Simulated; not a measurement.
# N_Cl (0) in a 54-atom cell of KCl (Fm-3m), part 2 of 2

How does the lattice of KCl (Fm-3m) respond to N_Cl at charge 0, and which states lie at the filling edge? The model is a cell of 54 host atoms with 1 Cl taken out and 1 N put in.

Plane-wave PAW DFT, PBEsol; relaxation and single points of a defect supercell.

So far: Starting point; Geometry, PBEsol.

## Step 3: Single point on the relaxed structure

Level of this step: plane-wave PAW DFT, PBEsol; single point of a neutral defect supercell on the structure relaxed with PBEsol.

Defect states can disperse in a cell of this size, so the energy is taken again at a 2×2×2 shifted mesh, on the relaxed structure. This run also reports how far each state near the gap is spread.

The sampling is now a 2×2×2 shifted mesh.

File q0.point/input.yaml:

```yaml
crystal:
  checkpoint: "../q0.relax_smeared.run"
  host: checkpoint
basis:
  ecutwfc: 420
  xc_grid: 2
hamiltonian:
  xc: pbesol
kpoints:
  mp_grid: { grid: [2, 2, 2], shift: [0.5, 0.5, 0.5] }
scf:
  occupations: { method: fermi_dirac, width: 0.01 }
  max_iter: 100
output:
  forces: true
  eigenvalues: true
  charged_corrections:
    epsilon: 2.38
    static_epsilon: 5.25
    defect_position: [0.5, 0.5, 0.5]
  eigenstates: { localisation: true }
  populations: true
  band_densities: [{ bands: [v1, v1] }, { bands: [c1, c1] }]
  write_density: true
  write_potential: true
  volumetric_format: npy
checkpoint:
  read: "../q0.relax_smeared.run"
  write: "../q0.point.run"
  compress: false
  write_wavefunctions: false
  write_every: 100000
```

On the command line:

```console
> dft run input.yaml --threads 4 --pin off --max-ram 14131MiB --backend cpu --events-out ev --progress --plain --runs-dir out
```

Numbers of over 12 decimals in the logs are rounded to 6 here.

The program printed:

```text
[...]
crystal.checkpoint: the structure is that of <dir>, a `relax` run, at its step 3: its result, under pbesol at a charge of 0 e; 54 atoms read, 0 with a starting moment; crystal.structure_sha256 for this input is
[...]
Crystal: 54 atoms, lattice volume = 1642.389 Å³
Basis set: ecut = 420 eV, 32143 PW (Γ), exchange–correlation on 180×180×180 points (8 copies of the dense FFT grid, shifted against one another)
Bands: 269, of which v1, the nominal top of the filled ones, is band 215 counted from 1 (214 counted from 0)
Symmetry: 1 space group operations
[...]
k-points: 4 of 8 (time reversal used)
[...]
Stability of the state it starts from, as read at its close in the unpolarized treatment: not read negative (Ritz values of 1 − χ₀K, real part plus size of imaginary part, from 1.1 to 1.1, by its mixing steps under no symmetry)
[...]
iter 1 solved again at ethr=2.40e-6 eV; its pass at ethr=3.10e-3 eV (dr2=1.03e-2 eV) is discarded
[...]
SCF iter  29: F=-68989.362284 eV  HF=-68989.362284 eV  |F-HF|=2.57e-8  |Δ(HF+E_count)|=   2.41e-7  Δρ=1.75e-6  dr2=7.05e-8  ethr=2.33e-11  ⟨swp⟩=12.2  Hψ=8133  notcnv=0
SCF 1 converged in 29 iterations: F = -68989.362284 eV  dr2 = 7.05e-8
[...]
SCF converged after 29 iterations
Free energy (F): -68989.362284 eV
[...]
Internal energy: -68989.324350 eV  (E = F + TS)
E sigma→0 (E₀):  -68989.343317 eV
Entropy (-TS):   -0.037934 eV (-0.702 meV/atom)
Fermi energy:    2.407010 eV
[...]
--- Forces (eV/Å), atoms counted from 1 ---
  atom   1  K      0.00431520     0.00249213    -0.00107352
  atom   2  Cl     0.00530749     0.00068245     0.00382226
  [... 9 atoms left out ...]
  atom  12  Cl     0.00378867    -0.00021641    -0.00317766
  [... 11 atoms left out ...]
  atom  24  Cl    -0.00202106     0.00299929    -0.00624916
  [... 3 atoms left out ...]
  atom  28  N      0.00269909     0.00387899    -0.00123069
  atom  29  K     -0.00025997    -0.00060096     0.00150807
  [... 3 atoms left out ...]
  atom  33  K     -0.00137801    -0.00008189    -0.00255834
  atom  34  Cl     0.00806173     0.00185150     0.00212464
  atom  35  K     -0.00064204    -0.00370563     0.00349022
  [... 9 atoms left out ...]
  atom  45  K     -0.00199358     0.00242848     0.00393784
  [... 1 atom left out ...]
  atom  47  K     -0.00393196     0.00610068    -0.00181405
  [... 3 atoms left out ...]
  atom  51  K     -0.00267806     0.00029438     0.00308086
  [... 3 atoms left out ...]
  max |Σ_I F_I| component: 4.12e-5 eV/Å
--- Band table (eV) ---
[...]
[... further k-points left out ...]
--- Löwdin populations: 54 sites ---
  site symbol       q [e]
     0      K      8.2403
     1     Cl      7.7000
  [... 9 atoms left out ...]
    11     Cl      7.6984
  [... 11 atoms left out ...]
    23     Cl      7.6984
  [... 3 atoms left out ...]
    27      N      5.7090
    28      K      8.2394
  [... 3 atoms left out ...]
    32      K      8.2393
    33     Cl      7.6984
    34      K      8.2393
  [... 9 atoms left out ...]
    44      K      8.2394
  [... 1 atom left out ...]
    46      K      8.2393
  [... 3 atoms left out ...]
    50      K      8.2393
  [... 3 atoms left out ...]
  spilling = 0.003785 (of n_electrons = 430.000000)
--- Band densities, each state counted as filled ---
  window                                       electrons  max residual (eV)  cut levels
  bands: [v1, v1]                               2.000000             3.3e-9           4
  bands: [c1, c1]                               2.000000             3.3e-9           4
```

It took 5.2 min on 4 threads of Arm Neoverse V1, shared host; peak memory 7.2 GiB; 19 min of CPU time.

Reading the cycles: dr2 is the Hartree energy of the density residual (eV), the measure of convergence; HF is the Harris–Foulkes estimate of the energy, which meets the free energy F at convergence.

Under PBEsol at a 2×2×2 shifted mesh the largest force component on this structure is 0.01 eV/Å.

States next to the filling edge at the first k-point, on the run's own zero (eigenstates.tsv). The participation number counts the atoms that a state is spread over, of 54; bands count from 0.

| spin | band | energy (eV) | occupation | participation | largest share on | share |
| --- | --- | --- | --- | --- | --- | --- |
| both | 210 | 0.787 | 2.00 | 26.8 | Cl38 | 0.05 |
| both | 211 | 0.855 | 2.00 | 26.9 | Cl42 | 0.05 |
| both | 212 | 0.855 | 2.00 | 26.9 | Cl6 | 0.05 |
| both | 213 | 2.399 | 1.36 | 1.2 | N28 | 0.90 |
| both | 214 | 2.403 | 1.21 | 1.2 | N28 | 0.90 |
| both | 215 | 2.403 | 1.21 | 1.2 | N28 | 0.90 |
| both | 216 | 6.159 | 0.00 | 53.8 | K1 | 0.02 |
| both | 217 | 7.266 | 0.00 | 53.9 | K1 | 0.02 |
| both | 218 | 7.550 | 0.00 | 52.2 | K53 | 0.03 |
| both | 219 | 7.572 | 0.00 | 52.5 | K17 | 0.02 |
| both | 220 | 7.572 | 0.00 | 52.5 | K11 | 0.02 |

Valence electrons by atom (Löwdin), nearest atoms first, with the excess over far atoms of the same element, which can also hold differences between inequivalent host sites (the log counts sites from 0):

| atom | distance from the centre (Å) | electrons | excess |
| --- | --- | --- | --- |
| N28 | 0.01 | 5.709 | - |
| K47 | 3.02 | 8.239 | -0.001 |
| K51 | 3.02 | 8.239 | -0.001 |
| K33 | 3.02 | 8.239 | -0.001 |
| K35 | 3.02 | 8.239 | -0.001 |
| K45 | 3.02 | 8.239 | -0.001 |
| K29 | 3.02 | 8.239 | -0.001 |
| Cl34 | 4.39 | 7.698 | -0.001 |

Valence density in the ac plane at fractional y = 0.500, through the centre, with atoms of Cl and N within 0.45 Å of it. It is the smooth field of the valence electrons, not physical close to the nuclei.

Values in e/Å³, 13 rows by 16 columns, each cell a mean:
```
0.0 0.1 0.1 0.0 0.0 0.0 0.1 0.2 0.1 0.0 0.0 0.1 0.2 0.1 0.0 0.0
0.1 0.7 1.2 0.7 0.1 0.0 0.3 1.3 0.9 0.2 0.0 0.1 1.1 1.1 0.4 0.0
0.0 0.3 1.0 1.3 0.3 0.0 0.1 0.9 1.3 0.6 0.0 0.0 0.6 1.2 1.0 0.1
0.0 0.0 0.1 0.3 0.1 0.0 0.0 0.1 0.3 0.2 0.0 0.0 0.0 0.2 0.3 0.1
0.0 0.1 0.1 0.0 0.0 0.0 0.0 0.0 0.0 0.0 0.0 0.0 0.1 0.0 0.0 0.0
0.1 0.5 1.0 0.3 0.0 0.0 0.2 0.7 0.4 0.0 0.0 0.2 0.8 0.8 0.1 0.0
0.0 0.5 1.2 1.3 0.2 0.0 0.1 1.6 2.4 0.3 0.0 0.1 0.9 1.2 0.9 0.1
0.0 0.0 0.4 0.7 0.2 0.0 0.0 0.1 0.4 0.2 0.0 0.0 0.1 0.6 0.5 0.1
0.0 0.0 0.0 0.0 0.0 0.0 0.0 0.0 0.0 0.0 0.0 0.0 0.0 0.0 0.0 0.0
0.1 0.3 0.4 0.1 0.0 0.0 0.2 0.5 0.2 0.0 0.0 0.1 0.5 0.3 0.1 0.0
0.1 0.7 1.3 1.0 0.1 0.0 0.3 1.3 1.1 0.3 0.0 0.1 1.1 1.1 0.7 0.0
0.0 0.1 0.8 1.1 0.3 0.0 0.1 0.5 1.1 0.5 0.1 0.0 0.3 1.0 0.8 0.1
0.0 0.0 0.0 0.1 0.1 0.0 0.0 0.0 0.1 0.1 0.0 0.0 0.0 0.1 0.1 0.0
```
Columns run along a (13.2 Å), rows up along c (13.2 Å). Atoms in or near the plane, at fractional coordinates: Cl at (0.17, 0.17), Cl at (0.17, 0.50), Cl at (0.17, 0.83), Cl at (0.50, 0.17), N at (0.50, 0.50), Cl at (0.50, 0.83), Cl at (0.83, 0.17), Cl at (0.83, 0.50), Cl at (0.83, 0.83).

Electrostatic potential energy in the ac plane at fractional y = 0.500, through the centre, with atoms of Cl and N within 0.45 Å of it. With pseudopotentials it is smooth inside the atoms' cores, unlike the true potential.

Ten even steps from '0' (-46 eV) to '9' (7 eV), each cell a mean:
```
9999999999999999999999999999999999999
9999999999999999999999999999999999999
9998535799999999634799999999743689999
9998300169999999500049999999710038999
9999730038999999841017999999962005999
9999997668999999997668999999998667999
9999999999999999999999999999999999999
9999999999999999999999999999999999999
9999999999999999999999999999999999999
9999999999999999999999999999999999999
9998534799999999866899999999743689999
9998300169999999710179999999610038999
9999830038999999962149999999962015999
9999997668999999999889999999998667999
9999999999999999999999999999999999999
9999999999999999999999999999999999999
9999999999999999999999999999999999999
9999999999999999999999999999999999999
9998535899999999634699999999733589999
9998300169999999500049999999610038999
9999730038999999841017999999962015999
9999997678999999998668999999998667999
9999999999999999999999999999999999999
9999999999999999999999999999999999999
```
Columns run along a (13.2 Å; values clipped at the 3rd and 97th percentile), rows up along c (13.2 Å). Atoms in or near the plane, at fractional coordinates: Cl at (0.17, 0.17), Cl at (0.17, 0.50), Cl at (0.17, 0.83), Cl at (0.50, 0.17), N at (0.50, 0.50), Cl at (0.50, 0.83), Cl at (0.83, 0.17), Cl at (0.83, 0.50), Cl at (0.83, 0.83).

From the caveats of place-levels on the PBEsol run of this state at a 2×2×2 shifted mesh, each cut to its opening words:

- charge 0: its alignment with the host at atomic sites is doubtful: the cell is too small to show whether the defect's potential has decayed: take a larger one

## Step 4: Outcome

```yaml
charge: 0
total_moment: none, the run has no spin polarisation
energy_over_the_lowest_state_of_this_charge_uncorrected: 1.27 eV
energy_gained_in_the_first_finished_relaxation_of_this_state_as_set_up: 0.18 eV, from the randomly displaced start
largest_displacement_from_the_ideal_sites: 0.10 Å
neighbours_of_n28: K 3.02, K 3.02, K 3.02, K 3.02, K 3.02, K 3.03 Å
move_of_n28_off_its_site: 0.00 Å
states_at_the_filling_edge: filled in part
```

What this shows: At charge 0 the cell relaxes by 0.18 eV from its start (a figure that depends in part on that start) in its first finished relaxation; after the last one (PBEsol) atoms stand up to 0.10 Å from the ideal sites. place-levels (PBEsol) holds charge 0 at 2 μB (lowest) and 0 μB (1.27 eV over the lowest), and puts (0/−1) at 3.79 eV above the valence top, with a gap of 5.10 eV. Another run of this charge, with another spin or start, lies 1.27 eV lower under PBEsol at a 2×2×2 shifted mesh, so this is not the ground state. The energy fell by 0.177 eV from the randomly displaced start; against the sites as typed, K47 ends farthest off, by 0.10 Å, once the mean shift is taken out. Under PBEsol at a 2×2×2 shifted mesh, some levels at the filling edge are filled in part, under a smearing of 0.01 eV. Fixed occupations did not converge here, and a width of 0.01 eV did. What this leaves open: PBEsol makes the gap too small and tends to spread out bound carriers.

[Logs are printed without paths, hosts, clocks, repeated set-up lines and the standing remarks that a program may print on its own settings, such as how far it seeks lower states.]

[Hosts, paths, dates, database ids (printed as entryN), source tags and the programs' standing remarks are cut or masked in the printed files.]

[A defect's name tells the site on which it was built; relaxed atoms can leave that site.]

[For some hosts the program warned that the k-mesh of the response run may be too coarse for force constants and the static dielectric constant; such warnings are not shown here.]
